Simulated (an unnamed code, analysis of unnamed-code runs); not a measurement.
# V_Sr in SrAl2S4 (Cccm), charge −1, part 2 of 2

One charge state (−1) of a vacancy in SrAl2S4 (Cccm), run in a cell of 56 host atoms with 1 Sr taken out.

unnamed code; plane-wave PAW DFT, PBEsol; relaxation and single points of a defect supercell at fixed charge in a uniform background.

So far: The starting structure; Relaxation, PBEsol.

## (3) Levels and charges at this geometry

Level of this step: plane-wave PAW DFT, PBEsol; single point of a charged defect supercell on the structure relaxed with PBEsol (unnamed code).

This run also reports how far each state near the gap is spread, and the spin density at the nuclei.

qm1_M1.point/input.yaml

```yaml
crystal:
  checkpoint: "../qm1_M1.relax_smeared.run"
  host: checkpoint
total_charge: -1
basis:
  ecutwfc: 420
  xc_grid: 2
hamiltonian:
  xc: pbesol
kpoints:
  mp_grid: { grid: [1, 1, 1] }
magnetization:
  spin_polarized: true
  initial_magnetization: 1
  spin_locking: { lock_magnetization: hard }
scf:
  occupations: { method: fermi_dirac, width: 0.01 }
  max_iter: 100
output:
  forces: true
  eigenvalues: true
  charged_corrections:
    epsilon: [5.15, 4.65, 4.64]
    static_epsilon: [9.32, 8.46, 7.92]
    defect_position: [0.875, 0.375, 0.125]
  eigenstates: { localisation: true }
  populations: true
  efg: {}
checkpoint:
  read: "../qm1_M1.relax_smeared.run"
  write: "../qm1_M1.point.run"
  compress: false
  write_wavefunctions: false
  write_every: 100000
```

The run is started by

```console
> dft run input.yaml --threads 4 --pin off --max-ram 7536MiB --backend cpu --events-out ev --progress --plain --runs-dir out
```

Numbers of over 12 decimals in the logs are rounded to 6 here.

What it wrote:

```text
[...]
crystal.checkpoint: the structure is that of <dir>, a `relax` run, at its step 5: its result, under pbesol at a charge of -1 e; 55 atoms read, 0 with a starting moment; crystal.structure_sha256 for this input is
Sr: output.efg is read without spin–orbit coupling, which moves field gradients at and beside such atoms by some per cent and up to a factor of two; PAW files take it under magnetization.noncollinear and magnetization.spin_orbit
[...]
Crystal: 55 atoms, lattice volume = 1277.713 Å³
Basis set: ecut = 420 eV, 24919 PW (Γ), exchange–correlation on 200×162×160 points (8 copies of the dense FFT grid, shifted against one another)
Bands: 211, of which v1, the nominal top of the filled ones, is band 156 counted from 1 (155 counted from 0)
Symmetry: 1 space group operations
[...]
k-points: 1
[...]
Stability of the state it starts from, as read at its close in the collinear treatment: not read negative (Ritz values of 1 − χ₀K, real part plus size of imaginary part, from 1.1 to 1.2, by its mixing steps under no symmetry); [...]
Starting moments: Σ|m| = 1 μB on 55 of 55 sites; this step starts from the density that it was given
[...]
SCF iter   1: F=—  HF=-61225.252026 eV  |F-HF|=—  |Δ(HF+E_count)|=         —  Δρ=2.85e-7 (↑1.55e-7 ↓2.85e-7)  dr2=4.96e-9  dr2_m=1.52e-10  M=1.000 μB ∫|m|=1.090 μB  β_m=0.30  ethr=5.05e-12  ⟨swp⟩=6.0  Hψ=1058  notcnv=0
[...]
SCF iter   2: F=-61225.252026 eV  HF=-61225.252026 eV  |F-HF|=3.17e-9  |Δ(HF+E_count)|=   1.32e-9  Δρ=1.39e-7 (↑1.19e-7 ↓1.39e-7)  dr2=1.94e-9  dr2_m=1.56e-11  M=1.000 μB ∫|m|=1.090 μB  ethr=1.59e-12  ⟨swp⟩=2.0  Hψ=531  notcnv=0
SCF 1 converged in 2 iterations: F = -61225.252026 eV  dr2 = 1.94e-9
[...]
SCF converged after 2 iterations
[...]
Magnetization: 1.0000 μB (156.0000 up, 155.0000 down)
Absolute magnetization: 1.0890 μB (∫|ρ↑−ρ↓|, with the PAW one-centre terms)
[...]
Per-site moments (μB) at R_I (Å): [(0.00067848, 1.257146), (0.000537317, 1.272749), (0.000679765, 1.257348), [... 52 left out ...]
Free energy (F): -61225.252026 eV
[...]
Internal energy: -61225.246160 eV  (E = F + TS)
E sigma→0 (E₀):  -61225.249093 eV
Entropy (-TS):   -0.005866 eV (-0.107 meV/atom)
Fermi energy:    4.184801 (↑ 6.020619, ↓ 4.184537) eV
[...]
--- Forces (eV/Å), atoms counted from 1 ---
  atom   1  Sr     0.00119282    -0.00145427     0.00126772
  atom   2  Sr     0.00004176     0.00128050    -0.00027423
  [... 16 atoms left out ...]
  atom  19  Al     0.00225660    -0.00293388     0.00248882
  atom  20  Al    -0.00221971     0.00117782     0.00443634
  [... 5 atoms left out ...]
  atom  26  S      0.00019456    -0.00282063    -0.00075889
  [... 3 atoms left out ...]
  atom  30  S      0.00095405    -0.00048172    -0.00029882
  [... 3 atoms left out ...]
  atom  34  S      0.00089845    -0.00047482    -0.00034621
  [... 2 atoms left out ...]
  atom  37  S     -0.00050704     0.00062014    -0.00062554
  [... 4 atoms left out ...]
  atom  42  S     -0.00060133    -0.00201813     0.00143334
  atom  43  S     -0.00041073     0.00125935     0.00300084
  atom  44  S      0.00036973    -0.00148310    -0.00187226
  [... 1 atom left out ...]
  atom  46  S      0.00278092     0.00142545    -0.00162580
  [... 9 atoms left out ...]
  max |Σ_I F_I| component: 1.32e-5 eV/Å
--- PAW observables at the nuclei: V_zz in 10²¹ V/m², potentials from the cell's mean, atoms counted from 1 ---
  [... 36 lines on atoms farther from the defect left out ...]
  atom  19  Al V_zz =    -1.408911   η = 0.2326   by run symmetry: allowed
            electrostatic potential = -1226.158680 V   contact ρ = 10041.525528 e/Å³   contact ρ_s (e/Å³): all electrons -0.036530, valence -0.036370
  atom  20  Al V_zz =    -1.411290   η = 0.2321   by run symmetry: allowed
[...]
atom  26  S  V_zz =    -5.605603   η = 0.3944   by run symmetry: allowed
[...]
atom  30  S  V_zz =    -5.638708   η = 0.3961   by run symmetry: allowed
[...]
atom  34  S  V_zz =    -5.646723   η = 0.3950   by run symmetry: allowed
[...]
atom  37  S  V_zz =    -5.607230   η = 0.3949   by run symmetry: allowed
[...]
atom  42  S  V_zz =    -4.881203   η = 0.4711   by run symmetry: allowed
[...]
atom  43  S  V_zz =    -4.841093   η = 0.4735   by run symmetry: allowed
[...]
atom  44  S  V_zz =    -4.841295   η = 0.4728   by run symmetry: allowed
[...]
atom  46  S  V_zz =    -4.892405   η = 0.4741   by run symmetry: allowed
[...]
F Makov-Payne    = n/a  (the rows are of the electrons' constant alone; dft place-levels tells what screens the charge)
[...]
--- Band table (eV) ---
[...]
--- Löwdin populations: 55 sites ---
  site symbol       q [e]    m [muB]
     0     Sr      8.3186    -0.0002
     1     Sr      8.3105    -0.0004
  [... 16 atoms left out ...]
    18     Al      2.4308    -0.0043
    19     Al      2.4307    -0.0043
  [... 5 atoms left out ...]
    25      S      6.4731     0.0699
  [... 3 atoms left out ...]
    29      S      6.4737     0.0686
  [... 3 atoms left out ...]
    33      S      6.4736     0.0688
  [... 2 atoms left out ...]
    36      S      6.4731     0.0701
  [... 4 atoms left out ...]
    41      S      6.4696     0.0767
    42      S      6.4690     0.0778
    43      S      6.4690     0.0780
  [... 1 atom left out ...]
    45      S      6.4698     0.0761
  [... 9 atoms left out ...]
  spilling = 0.012514 (of n_electrons = 311.000000)
```

Wall time 14 s (4 threads of Arm Neoverse V2, shared host); peak memory 1.9 GiB.

From eigenstates.tsv, first k-point; energies on the run's zero. The participation number counts the atoms that a state is spread over, of 55; bands count from 0.

| spin | band | energy (eV) | occupation | participation | largest share on | share |
| --- | --- | --- | --- | --- | --- | --- |
| down | 149 | 3.847 | 1.00 | 41.4 | S32 | 0.03 |
| down | 150 | 3.873 | 1.00 | 14.8 | S34 | 0.12 |
| down | 151 | 4.021 | 1.00 | 36.6 | S37 | 0.04 |
| down | 152 | 4.070 | 1.00 | 33.8 | S46 | 0.05 |
| down | 153 | 4.108 | 1.00 | 33.5 | S30 | 0.05 |
| down | 154 | 4.161 | 0.92 | 24.0 | S34 | 0.07 |
| down | 155 | 4.208 | 0.09 | 25.7 | S44 | 0.07 |
| down | 156 | 7.914 | 0.00 | 34.6 | Sr5 | 0.08 |
| down | 157 | 7.985 | 0.00 | 40.6 | Sr4 | 0.07 |
| down | 158 | 8.114 | 0.00 | 33.1 | Sr2 | 0.09 |
| down | 159 | 8.292 | 0.00 | 45.1 | Sr5 | 0.03 |
| up | 150 | 3.832 | 1.00 | 41.4 | S27 | 0.03 |
| up | 151 | 4.003 | 1.00 | 36.8 | S37 | 0.04 |
| up | 152 | 4.030 | 1.00 | 34.9 | S46 | 0.05 |
| up | 153 | 4.059 | 1.00 | 34.7 | S30 | 0.04 |
| up | 154 | 4.101 | 1.00 | 25.7 | S26 | 0.07 |
| up | 155 | 4.129 | 1.00 | 28.0 | S42 | 0.06 |
| up | 156 | 7.911 | 0.00 | 34.9 | Sr5 | 0.08 |
| up | 157 | 7.978 | 0.00 | 41.1 | Sr4 | 0.06 |
| up | 158 | 8.108 | 0.00 | 33.2 | Sr2 | 0.09 |
| up | 159 | 8.285 | 0.00 | 45.2 | Sr5 | 0.03 |
| up | 160 | 8.348 | 0.00 | 44.1 | Sr7 | 0.05 |

Valence electrons by atom (Löwdin), nearest atoms first, with the excess over far atoms of the same element, which can also hold differences between inequivalent host sites (the log counts sites from 0):

| atom | distance from the centre (Å) | electrons | excess |
| --- | --- | --- | --- |
| S37 | 3.09 | 6.473 | -0.102 |
| S34 | 3.10 | 6.474 | -0.101 |
| S26 | 3.10 | 6.473 | -0.102 |
| S30 | 3.10 | 6.474 | -0.101 |
| S43 | 3.16 | 6.469 | -0.106 |
| S42 | 3.16 | 6.470 | -0.105 |
| S44 | 3.16 | 6.469 | -0.106 |
| S46 | 3.16 | 6.470 | -0.105 |

The largest moments in the atoms' spheres: S44 0.04, S43 0.04, S42 0.04, S46 0.04, S37 0.04, S26 0.04 μB.

Isotropic hyperfine couplings from the contact spin densities (Fermi contact term with core polarisation, no dipolar part), the largest:

| atom | isotope | distance from the centre (Å) | contact spin density (e/Å³) | A (MHz) |
| --- | --- | --- | --- | --- |
| Al20 | 27Al | 3.64 | -0.0366 | -6.3 |
| Al14 | 27Al | 3.65 | -0.0366 | -6.3 |
| Al19 | 27Al | 3.64 | -0.0365 | -6.3 |
| Al10 | 27Al | 3.65 | -0.0364 | -6.3 |
| S37 | 33S | 3.09 | 0.112 | 5.7 |
| S26 | 33S | 3.10 | 0.111 | 5.7 |
| S34 | 33S | 3.10 | 0.110 | 5.6 |
| S30 | 33S | 3.10 | 0.110 | 5.6 |
| Al8 | 27Al | 4.63 | -0.0262 | -4.5 |
| Al21 | 27Al | 4.63 | -0.0261 | -4.5 |

From the caveats of place-levels on the PBEsol run of this state at the zone centre alone, each cut to its opening words:

- charge −1 (1 μB): it parts from the run at its places by a charge that spreads by about 3 Å along one vector (1.6 Å or more is wide), by its potential at epsilon [5.15, 4.65, [...]
- charge −1 (1 μB): its only k-point is the zone centre, where a defect's energies can be off by tenths of an eV or more
- charge −1 (1 μB): its displacements don't fall off away from the defect: farther atoms stand 0.011 Å off the host's places

## (4) Results

```
charge                                                                 : −1
total moment                                                           : 1.00 μB, locked in the input
energy gained in the first finished relaxation of this state as set up : 0.77 eV, from the randomly displaced start
largest displacement from the ideal sites                              : 0.11 Å
atoms nearest to the centre                                            : S 3.09, S 3.10, S 3.10, S 3.10, S 3.16, S 3.16, S 3.16, S 3.16 Å
states at the filling edge                                             : filled in part
largest moment in an atom's sphere                                     : 0.04 μB on S44; 5 others come within a tenth of that
```

At charge −1 the cell relaxes by 0.77 eV from its start (a figure that depends in part on that start) in its first finished relaxation; after the last one (PBEsol) atoms stand up to 0.11 Å from the ideal sites. place-levels (PBEsol) holds charge −1 at 1 μB, and puts (0/−1) at 0.31 eV above the valence top, with a gap of 3.80 eV. The energy fell by 0.774 eV from the randomly displaced start; against the sites as typed, Al10 ends farthest off, by 0.11 Å, once the mean shift is taken out. Against a neutral run at the same places, place-levels reads the difference in charge as wide (2.98 Å where it is widest against the cell, wide from 1.60 Å); the carrier so read can be that of either run. Under PBEsol at the zone centre alone, some levels at the filling edge are filled in part, under a smearing of 0.01 eV. Under PBEsol the spin or a carrier reads as spread out; as far as it is, those hyperfine couplings shrink as the cell grows and aren't those of a centre alone. Limits: sampling at the zone centre alone can move energies of charged and open-shell states by tenths of an eV or more in cells of this size; PBEsol makes the gap too small and tends to spread out bound carriers.

[Logs are printed without paths, hosts, clocks, repeated set-up lines and the standing remarks that a program may print on its own settings, such as how far it seeks lower states.]

[Hosts, paths, dates, database ids (printed as entryN), source tags and the programs' standing remarks are cut or masked in the printed files.]

[A defect's name tells the site on which it was built; relaxed atoms can leave that site.]

[For some hosts the program warned that the k-mesh of the response run may be too coarse for force constants and the static dielectric constant; such warnings are not shown here.]
